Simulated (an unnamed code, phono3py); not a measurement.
# SrCl2 (Fm-3m): lattice thermal conductivity

Wanted: κ(T), lifetimes and mean free paths for SrCl2.

Measurements to reproduce:
- thermal conductivity 2.3 W/m/K near room temperature (given in “Predicting the lattice thermal conductivity of solids by solving the Boltzmann transport equation: AFLOW - AAPL an automated, accurate and efficient framework”, 2017, arXiv:1611.05481)

Program: the unnamed code. Level of theory: DFT r2SCAN, scalar-relativistic, plane waves, PAW. Results are calculated unless marked as measured.

**1. Set-up**

It takes space group Fm-3m (No. 225, cubic). The conventional cell has a = 6.977 Å, b = 6.977 Å, c = 6.977 Å, α = 90.00°, β = 90.00°, γ = 90.00°. Nearest to Sr lie 8 Cl at 3.02 Å. Nearest to Cl lie 4 Sr at 3.02 Å. Farther neighbours and most contacts between anions are not listed.

As a file:

```cif
data_structure
_symmetry_space_group_name_H-M 'Fm-3m'
_symmetry_Int_Tables_number 225
_cell_length_a 6.9767
_cell_length_b 6.9767
_cell_length_c 6.9767
_cell_angle_alpha 90.000
_cell_angle_beta 90.000
_cell_angle_gamma 90.000
_cell_volume 339.59
loop_
_atom_site_label
_atom_site_type_symbol
_atom_site_symmetry_multiplicity
_atom_site_Wyckoff_symbol
_atom_site_fract_x
_atom_site_fract_y
_atom_site_fract_z
_atom_site_occupancy
Sr1 Sr 4 a 0.00000 0.00000 0.00000 1
Cl1 Cl 8 c 0.25000 0.75000 0.75000 1
```

**2. Probe on a coarse mesh**

A cheap single point shows whether the cell is a metal or an insulator and how far it is from rest; that sets the k-mesh and the occupations of what follows.

Input file input.yaml:

```yaml
crystal:
  lattice:
    - [0.0, 3.48835, 3.48835]
    - [3.48835, 0.0, 3.48835]
    - [3.48835, 3.48835, 0.0]
  atoms:
    - { symbol: Sr, position: [0.0, 0.0, 0.0] }
    - { symbol: Cl, position: [0.25, 0.25, 0.25] }
    - { symbol: Cl, position: [0.75, 0.75, 0.75] }
kpoints:
  mp_grid: { grid: [4, 4, 4] }
hamiltonian:
  xc: r2scan
scf:
  occupations: { method: gaussian, width: 0.1 }
output:
  forces: true
  stress: true
  eigenvalues: true
```

Run with:

```sh
> dft run input.yaml --threads 4 --pin off --max-ram 16384MiB --backend cpu --events-out ev --progress --plain --runs-dir out
```

Numbers of over 12 decimals in the logs are rounded to 6 here.

What it wrote:

```text
Engine: dft, aarch64-unknown-linux-gnu
Pseudopotentials: kind: paw
Pseudopotential: Sr, paw, valence charge 10, recommended cutoff 500 eV (meta_gga), Sr.paw
Pseudopotential: Cl, paw, valence charge 7, recommended cutoff 500 eV (meta_gga), Cl.paw
Functional definition: r2SCAN
  parameter k0 = 0.174
  parameter k1 = 0.065
  parameter a1 = 4.9479
  exchange = r2scan_x(k0 = k0, k1 = k1, a1 = a1)
  correlation = r2scan_c
Crystal: 3 atoms, lattice volume = 84.897 Å³
Basis set: ecut = 500 eV, 2109 PW (Γ), exchange–correlation on 144×144×144 points (64 copies of the dense FFT grid, shifted against one another)
Bands: 16, of which v1, the nominal top of the filled ones, is band 12 counted from 1 (11 counted from 0)
Symmetry: 48 space group operations
Space group: Fm-3m (ITA 225), of the structure as read, at distance tolerance 4.4e-5 Å
k-points: 8 of 64
Non-local potential: Sr, projectors of the file, l = 0: 3, l = 1: 2, l = 2: 2
Non-local potential: Cl, projectors of the file, l = 0: 2, l = 1: 2, l = 2: 2
PAW form: soft (Blöchl's): semilocal exchange-correlation on the pseudo side does not see the compensation charge
PAW frozen core: Sr, regenerated for the run's functional (the file was generated under x = pbe(κ = 0.804, μ = 0.219515), c = pbe(β = 0.066725))
PAW frozen core: Cl, regenerated for the run's functional (the file was generated under x = pbe(κ = 0.804, μ = 0.219515), c = pbe(β = 0.066725))
PAW one-centre angular grid: Sr, 302 points (default); XC on 160 Gauss nodes
PAW one-centre angular grid: Cl, 302 points (default); XC on 160 Gauss nodes
Initial density: superposition of atomic densities (neutral atoms: chi_scale 0, normalization atom), corrected by the library's trained network
Initial wavefunctions: pseudopotential atomic-orbital guess
Functional: x = r2scan, c = r2scan; τ floored in thin density (d = 2e-4 eV/Å³)
SCF iter   1: F=—  HF=-5730.669026 eV  |F-HF|=—  |Δ(HF+E_count)|=         —  Δρ=3.97e-3  dr2=7.74e-3  dr2_τ=7.83e-3  ethr=1.77e-3  ⟨swp⟩=9.4  Hψ=919  notcnv=0
preconditioner: auto → none  [insulator: Δε(μ)=6.006 eV  Ē_g=14.953 eV  σ=0.100 eV  W_gap=1.00  n_scr=14 (ndim 8)  ℏωp=18.9 eV  f_vac=0.093  D(μ)=0.00/eV (n_scr^D=0)  ε∞_Penn≈2.6]
SCF iter   2: F=—  HF=-5730.715060 eV  |F-HF|=—  |Δ(HF+E_count)|=   4.60e-2  Δρ=1.96e-3  dr2=1.60e-3  dr2_τ=1.52e-4  ethr=3.22e-5  ⟨swp⟩=2.0  Hψ=320  notcnv=0
SCF iter   3: F=—  HF=-5730.715315 eV  |F-HF|=—  |Δ(HF+E_count)|=   2.55e-4  Δρ=4.35e-4  dr2=1.37e-4  dr2_τ=3.22e-5  ethr=6.67e-6  ⟨swp⟩=2.5  Hψ=223  notcnv=0
SCF iter   4: F=—  HF=-5730.715292 eV  |F-HF|=—  |Δ(HF+E_count)|=   2.29e-5  Δρ=6.27e-5  dr2=2.05e-6  dr2_τ=9.93e-7  ethr=5.69e-7  ⟨swp⟩=2.0  Hψ=181  notcnv=0
SCF iter   5: F=—  HF=-5730.715297 eV  |F-HF|=—  |Δ(HF+E_count)|=   5.29e-6  Δρ=1.71e-5  dr2=1.25e-7  dr2_τ=2.49e-8  ethr=8.53e-9  ⟨swp⟩=2.4  Hψ=228  notcnv=0
SCF iter   6: F=-5730.715297 eV  HF=-5730.715297 eV  |F-HF|=2.26e-9  |Δ(HF+E_count)|=   3.78e-8  Δρ=2.52e-6  dr2=5.20e-9  dr2_τ=5.61e-9  ethr=4.17e-10  ⟨swp⟩=7.5  Hψ=736  notcnv=0
SCF 1 converged in 6 iterations: F = -5730.715297 eV  dr2 = 5.20e-9
  greatest PAW one-centre occupation: 0.988 electrons in one spin orbital (limit 2), on the Sr atom at site 0 (counted from 0), in its partial waves of l = 0
SCF converged after 6 iterations
Free energy (F): -5730.715297 eV
Harris-Foulkes:  -5730.715297 eV  (|F-HF|=2.26e-9)
Internal energy: -5730.715297 eV  (E = F + TS)
E sigma→0 (E₀):  -5730.715297 eV
Fermi energy:    5.710778 eV
--- Per-component energies (eV) ---
  E_band       = -162.716923
  E_kinetic    = 568.208784
  E_local      = -1179.854548  (includes V_loc(G=0)·N_el)
  E_nonlocal   = 257.793611
  E_hartree    = 324.452662
  E_xc         = -373.337556
  E_vxc        = -449.024989  (∫ρ·V_xc dr)
  E_paw        = -4048.791837  (= ΣΔE_a)
  E_vpaw       = -32.308973  (= ΣTr[D̂ρ^β])
  E_aug_tail   = 0.000072  (compensation charges beyond the density's cutoff)
  E_vtau       = 23.564351  (kinetic-family band-sum trace: ∫τ·v_τ [+ j·A + Jᵃ·Aᵃ] dr)
  E_ewald      = -1278.767635
  E_core_change = -0.418850  (= ΣΔE_core)
  E_smearing   = -0.000000  (= −TS)
  E_closure    = 0.000000  (closes the sum)
  Σ components = -5730.715297   (vs F -5730.715297, Δ=0.00e0)
--- Forces (eV/Å), atoms counted from 1 ---
  atom   1  Sr    -0.00000000     0.00000000     0.00000000
  atom   2  Cl    -0.00000000    -0.00000000    -0.00000000
  atom   3  Cl     0.00000000    -0.00000000    -0.00000000
  max |Σ_I F_I| component: 8.67e-19 eV/Å
--- Stress (GPa, compression-positive) ---
        0.291773      -0.000000      -0.000000
        0.000000       0.291773       0.000000
       -0.000000      -0.000000       0.291773
  P = ⅓ Tr σ = 0.2918 GPa (2.918 kbar)
--- Band table (eV; the first three rows and the last of 8) ---
  k-point 0: bands = [... 8 lower, 0.5802, 2.3803, 2.3803, 2.3803, 8.6937, 9.4230, 9.4230, 12.2729]
  k-point 1: bands = [... 8 lower, 0.9459, 1.8139, 2.0762, 2.0762, 9.7430, 9.8070, 9.8070, 11.2032]
  k-point 2: bands = [... 8 lower, 1.2442, 1.3837, 1.6613, 1.6613, 10.0396, 10.0396, 10.9329, 11.0147]
  k-point 7: bands = [... 8 lower, 1.4988, 1.4988, 2.4257, 2.6190, 9.4153, 10.3630, 10.6883, 10.6883]
```

The job ended after 1.5 s (4 threads of Arm Neoverse V1, shared host; peak memory 0.49 GiB; 3.8 s of CPU time).

A gap read on the k-mesh alone can miss the band edges.

This step gave:

```
pressure          : 0.2918 GPa
gap on the k-mesh : 5.968 eV
volume per atom   : 28.30 Å³
```

The start is under 0.29 GPa at this level and looks like an insulator or semiconductor on this mesh.

**3. Relaxation**

Phonons are second derivatives about a minimum, so cell and atoms are relaxed first, inside the symmetry of the start.

input.yaml, the sections that differ from step 2:

```yaml
kpoints:
  mp_grid: { grid: [6, 6, 6] }
scf:
  occupations: { method: gaussian, width: 0.02 }
output:
  forces: true
  stress: true
  eigenvalues: true
  write_density: true
  write_potential: true
  elf: true
  volumetric_format: npy
relax:
  adjacent_minimum: "off"
  f_tol: 0.005
  max_steps: 80
  cell: { stress_tol: 0.05 }
# crystal, hamiltonian: as in step 2
```

What it wrote:

```text
[...]
Crystal: 3 atoms, lattice volume = 84.897 Å³
Basis set: ecut = 500 eV, 2109 PW (Γ), exchange–correlation on 144×144×144 points (64 copies of the dense FFT grid, shifted against one another)
Bands: 16, of which v1, the nominal top of the filled ones, is band 12 counted from 1 (11 counted from 0)
Symmetry: 48 space group operations
[...]
k-points: 16 of 216
[...]
SCF iter   1: F=—  HF=-5730.669029 eV  |F-HF|=—  |Δ(HF+E_count)|=         —  Δρ=3.97e-3  dr2=7.80e-3  dr2_τ=7.82e-3  ethr=1.77e-3  ⟨swp⟩=9.6  Hψ=1914  notcnv=0
[...]
SCF iter   6: F=-5730.715338 eV  HF=-5730.715338 eV  |F-HF|=1.90e-10  |Δ(HF+E_count)|=   5.42e-8  Δρ=1.78e-6  dr2=2.05e-9  dr2_τ=1.88e-9  ethr=3.57e-10  ⟨swp⟩=7.5  Hψ=1879  notcnv=0
SCF 1 converged in 6 iterations: F = -5730.715338 eV  dr2 = 2.05e-9
[...]
relax step   1: F+E_penalty+E_count = -5730.71533754 eV  Δ(F+E_penalty+E_count) = +0.000e0 eV  max|allowed force component| = 1.735e-18 eV/Å  Δτ_max = 0.0000 Å  P = +0.292 GPa  Ω = 84.897 Å³  (6 SCF iters, dr2 threshold 1.00e-7 eV, accepted)
Crystal: 3 atoms, lattice volume = 85.563 Å³
[...]
iter 1 solved again at ethr=6.95e-7 eV; its pass at ethr=3.10e-3 eV (dr2=1.67e-4 eV) is discarded
[...]
SCF iter   4: F=-5730.715865 eV  HF=-5730.715865 eV  |F-HF|=1.64e-8  |Δ(HF+E_count)|=   4.62e-7  Δρ=7.99e-6  dr2=4.84e-8  dr2_τ=1.38e-8  ethr=8.86e-10  ⟨swp⟩=12.2  Hψ=2237  notcnv=0
SCF 2 converged in 4 iterations: F = -5730.715865 eV  dr2 = 4.84e-8
relax step   2: F+E_penalty+E_count = -5730.71586490 eV  Δ(F+E_penalty+E_count) = -5.274e-4 eV  max|allowed force component| = 1.243e-17 eV/Å  Δτ_max = 0.0000 Å  P = -0.007 GPa  Ω = 85.563 Å³  energy of the carried Pulay correction = -6.033e-5 eV  (4 SCF iters, dr2 threshold 2.13e-7 eV, accepted)
Basis set: ecut = 500 eV, 2109 PW (Γ), exchange–correlation on 160×160×160 points (64 copies of the dense FFT grid, shifted against one another)
[...]
SCF iter   4: F=-5730.715921 eV  HF=-5730.715921 eV  |F-HF|=2.06e-10  |Δ(HF+E_count)|=   4.58e-8  Δρ=1.90e-7  dr2=1.13e-11  dr2_τ=1.51e-11  ethr=1.00e-12  ⟨swp⟩=6.2  Hψ=1610  notcnv=0
SCF 3 converged in 4 iterations: F = -5730.715921 eV  dr2 = 1.13e-11
relax step   3: F+E_penalty+E_count = -5730.71592136 eV  Δ(F+E_penalty+E_count) = -5.646e-5 eV  max|allowed force component| = 1.426e-17 eV/Å  Δτ_max = 0.0000 Å  P = -0.007 GPa  Ω = 85.563 Å³  stress off target by 7.15e-3 GPa  SCF on the basis re-selected at this cell (its energy is not comparable with the rows above)  (4 SCF iters)
basis re-selected at this cell: Δ(F+E_penalty+E_count) = -5.646e-5 eV, ΔP = +0.000 GPa vs the last step (what re-selecting the basis moved, of the pressure what is left beyond the Pulay correction that the steps carried, after the strain that the cell walked since its last selection, with what the two solves' SCF thresholds leave and, on support functions, any second-order correction that the steps lacked; it is no measure of the basis error at this ecutwfc). The dense FFT grid was sized anew with the basis: this SCF ran on 40×40×40 points, the steps before it on 36×36×36, so part of this shift can come from that change (see relax.cell in the input reference). [rest of the remark cut]
SCF converged after 4 iterations
Free energy (F): -5730.715921 eV
[...]
Internal energy: -5730.715921 eV  (E = F + TS)
E sigma→0 (E₀):  -5730.715921 eV
Fermi energy:    5.620842 eV
[...]
--- Stress (GPa, compression-positive) ---
       -0.007146      -0.000000       0.000000
       -0.000000      -0.007146       0.000000
       -0.000000       0.000000      -0.007146
  P = ⅓ Tr σ = -0.0071 GPa (-0.071 kbar)
--- Band table (eV; the first three rows and the last of 16) ---
  k-point 0: bands = [... 8 lower, 0.5333, 2.3092, 2.3092, 2.3092, 8.5899, 9.3517, 9.3517, 12.1860]
  k-point 1: bands = [... 8 lower, 0.7146, 2.0142, 2.1633, 2.1633, 9.1607, 9.5535, 9.5535, 11.2743]
  k-point 2: bands = [... 8 lower, 1.0617, 1.5078, 1.8348, 1.8348, 9.8669, 9.8669, 9.9966, 11.3963]
  k-point 15: bands = [... 8 lower, 1.0828, 1.8279, 2.3257, 2.5800, 9.0946, 10.4906, 10.5186, 10.7871]
--- Relaxed structure (2 steps of the walk, 2 accepted, 1 SCFs on fresh bases) ---
  F+E_penalty+E_count = -5730.71592136 eV   max|allowed force component| = 1.426e-17 eV/Å   (the final SCF, on the basis selected at the relaxed cell)
  cell:  # Å, volume = 85.5634 Å³
    - [0, 3.497459, 3.497459]
    - [3.497459, 0, 3.497459]
    - [3.497459, 3.497459, 0]
  atoms:
    - { symbol: Sr, position: [0, 0, 0] }
    - { symbol: Cl, position: [0.25, 0.25, 0.25] }
    - { symbol: Cl, position: [0.75, 0.75, 0.75] }
```

It took 4.2 s on 4 threads; peak memory 0.61 GiB; 15 s of CPU time.

Relaxation path:

| step | energy less that of the first step (eV) | largest force component (eV/Å) | pressure (GPa) | volume (Å³) |
| --- | --- | --- | --- | --- |
| 1 | 0.0000 | 0.0000 | 0.29 | 84.90 |
| 2 | -0.0005 | 0.0000 | -0.01 | 85.56 |
| 3* | -0.0006 | 0.0000 | -0.01 | 85.56 |

Relaxation steps marked * repeat the geometry before them on a plane-wave basis chosen anew for their cell, so energy and pressure can jump there.

Forces are held to the 48 operations that the run works with; a distortion that breaks them can't arise in this run.

| conventional cell, symmetrised | before | after | change |
| --- | --- | --- | --- |
| a (Å) | 6.977 | 6.995 | +0.3 % |
| b (Å) | 6.977 | 6.995 | +0.3 % |
| c (Å) | 6.977 | 6.995 | +0.3 % |
| volume (Å³/atom) | 28.30 | 28.52 | +0.8 % |

Final coordinates:

```xyz
3
Lattice="0.0000 3.4975 3.4975 3.4975 0.0000 3.4975 3.4975 3.4975 0.0000" Properties=species:S:1:pos:R:3 pbc="T T T"
Sr    0.0000    0.0000    0.0000
Cl    1.7487    1.7487    1.7487
Cl    5.2462    5.2462    5.2462
```

This step gave:

```yaml
pressure: -0.007146 GPa
gap_on_the_k_mesh: 5.938 eV
volume_per_atom: 28.52 Å³
```

Valence density in the ac plane of a cell with a along [110], b along [-110] and c along [001] of the cube at fractional y = 0.500, with atoms of Sr and Cl within 0.2 Å of it. It is the smooth field of the valence electrons, not physical close to the nuclei.

Ten even steps from '0' (0.0 e/Å³) to '9' (2.5 e/Å³), each cell a mean:
```
0000000000000000000000000000
1100000000000111000000000001
4310000000002443100000000024
5631000000015656310000000156
0641000000026306410000000263
5631000000025656310000000256
5310001210012453100012100124
1100137752000111001377520001
0000279894100000002798941000
0000288695100000002886951000
0000159983000000001599830000
2210024431001222100244310012
6520000000014665200000000146
2641000000026426410000000264
2641000000025426410000000254
6520000000013665200000000136
3210000000001232100000000012
0000000000000000000000000000
0000000000000000000000000000
```
Columns run along a (9.9 Å), rows up along c (7.0 Å), edges of the conventional cell, whose origin can differ from the input's. Atoms in or near the plane, at fractional coordinates: Sr at (0.25, 0.50), Sr at (0.75, 0.50), Cl at (0.00, 0.75), Cl at (0.50, 0.75), Cl at (0.00, 0.25), Cl at (0.50, 0.25).

ELF in the ac plane of a cell with a along [110], b along [-110] and c along [001] of the cube at fractional y = 0.500, with atoms of Sr and Cl within 0.2 Å of it. It is the smooth field of the valence electrons, not physical close to the nuclei.

Ten even steps from '0' (0.00) to '9' (0.87), each cell a mean:
```
2210000000012222100000000122
8764100000257887641000002578
9987300001589999873000015899
7998400002699879984000026998
4898400002799548984000027995
7997201111599879972011115998
9994137752279999941377522799
8851389996237888513899962378
3211796488302332117964883023
1002794179400010027941794000
6521598798214565215987982145
9972269984158999722699841589
9996124420389999961244203899
5898300001699658983000016996
5898400002799658984000027996
9997400002689999974000026899
9985200001478999852000014789
6542000000135665420000001356
1000000000000110000000000001
```
Columns run along a (9.9 Å), rows up along c (7.0 Å), edges of the conventional cell, whose origin can differ from the input's. Atoms in or near the plane, at fractional coordinates: Sr at (0.25, 0.50), Sr at (0.75, 0.50), Cl at (0.00, 0.75), Cl at (0.50, 0.75), Cl at (0.00, 0.25), Cl at (0.50, 0.25).

Electrostatic potential energy in the ac plane of a cell with a along [110], b along [-110] and c along [001] of the cube at fractional y = 0.500, with atoms of Sr and Cl within 0.2 Å of it. With pseudopotentials it is smooth inside the atoms' cores, unlike the true potential.

Ten even steps from '_' (-70 eV) to '@' (10 eV), each cell a mean:
```
@@@@@@@@@@@@@@@@@@@@@@@@@@@@@@@@@@@@@@@@@@@@@@@@@@@@@@@@
@@@@@@@@@@@@@@@@@@@@@@@@@@@@@@@@@@@@@@@@@@@@@@@@@@@@@@@@
**%%@@@@@@@@@@@@@@@@@@@@%%##**%%@@@@@@@@@@@@@@@@@@@@%%##
--==%%@@@@@@@@@@@@@@@@@@**----==%%@@@@@@@@@@@@@@@@@@**--
::--##@@@@@@@@@@@@@@@@%%++::::--##@@@@@@@@@@@@@@@@%%++::
--==%%@@@@@@@@@@@@@@@@@@**----==%%@@@@@@@@@@@@@@@@@@**--
**##@@@@@@%%####%%%%@@@@%%##**##@@@@@@%%####%%%%@@@@%%##
@@@@@@@@%%**--::==##@@@@@@@@@@@@@@@@%%**--::==##@@@@@@@@
@@@@@@@@##::______++%%@@@@@@@@@@@@@@##::______++%%@@@@@@
@@@@@@@@##..______++%%@@@@@@@@@@@@@@##..______++%%@@@@@@
@@@@@@@@%%==____::**%%@@@@@@@@@@@@@@%%==____::**%%@@@@@@
%%@@@@@@%%##**++##%%@@@@@@%%%%@@@@@@%%##**++##%%@@@@@@%%
==**%%@@@@@@%%%%%%@@@@@@##++==**%%@@@@@@%%%%%%@@@@@@##++
::==##@@@@@@@@@@@@@@@@%%++::::==##@@@@@@@@@@@@@@@@%%++::
::--##@@@@@@@@@@@@@@@@%%++::::--##@@@@@@@@@@@@@@@@%%++::
==**%%@@@@@@@@@@@@@@@@@@##++==**%%@@@@@@@@@@@@@@@@@@##++
%%@@@@@@@@@@@@@@@@@@@@@@@@%%%%@@@@@@@@@@@@@@@@@@@@@@@@%%
@@@@@@@@@@@@@@@@@@@@@@@@@@@@@@@@@@@@@@@@@@@@@@@@@@@@@@@@
@@@@@@@@@@@@@@@@@@@@@@@@@@@@@@@@@@@@@@@@@@@@@@@@@@@@@@@@
```
Columns run along a (9.9 Å; values clipped at the 3rd and 97th percentile), rows up along c (7.0 Å), edges of the conventional cell, whose origin can differ from the input's. Atoms in or near the plane, at fractional coordinates: Sr at (0.25, 0.50), Sr at (0.75, 0.50), Cl at (0.00, 0.75), Cl at (0.50, 0.75), Cl at (0.00, 0.25), Cl at (0.50, 0.25).

[end of part 1 of 6]

[Logs are printed without paths, hosts, clocks, repeated set-up lines and the standing remarks that a program may print on its own settings, such as how far it seeks lower states.]

[Hosts, paths, dates, database ids (printed as entryN), source tags and the programs' standing remarks are cut or masked in the printed files.]

[A step with changed settings may run another functional than the one named; its input shows which.]

[Pressures of single members of a volume series are the stress at the run's cutoff; with an incomplete basis they can lie off −dE/dV of the same runs, and they are not shown converged.]
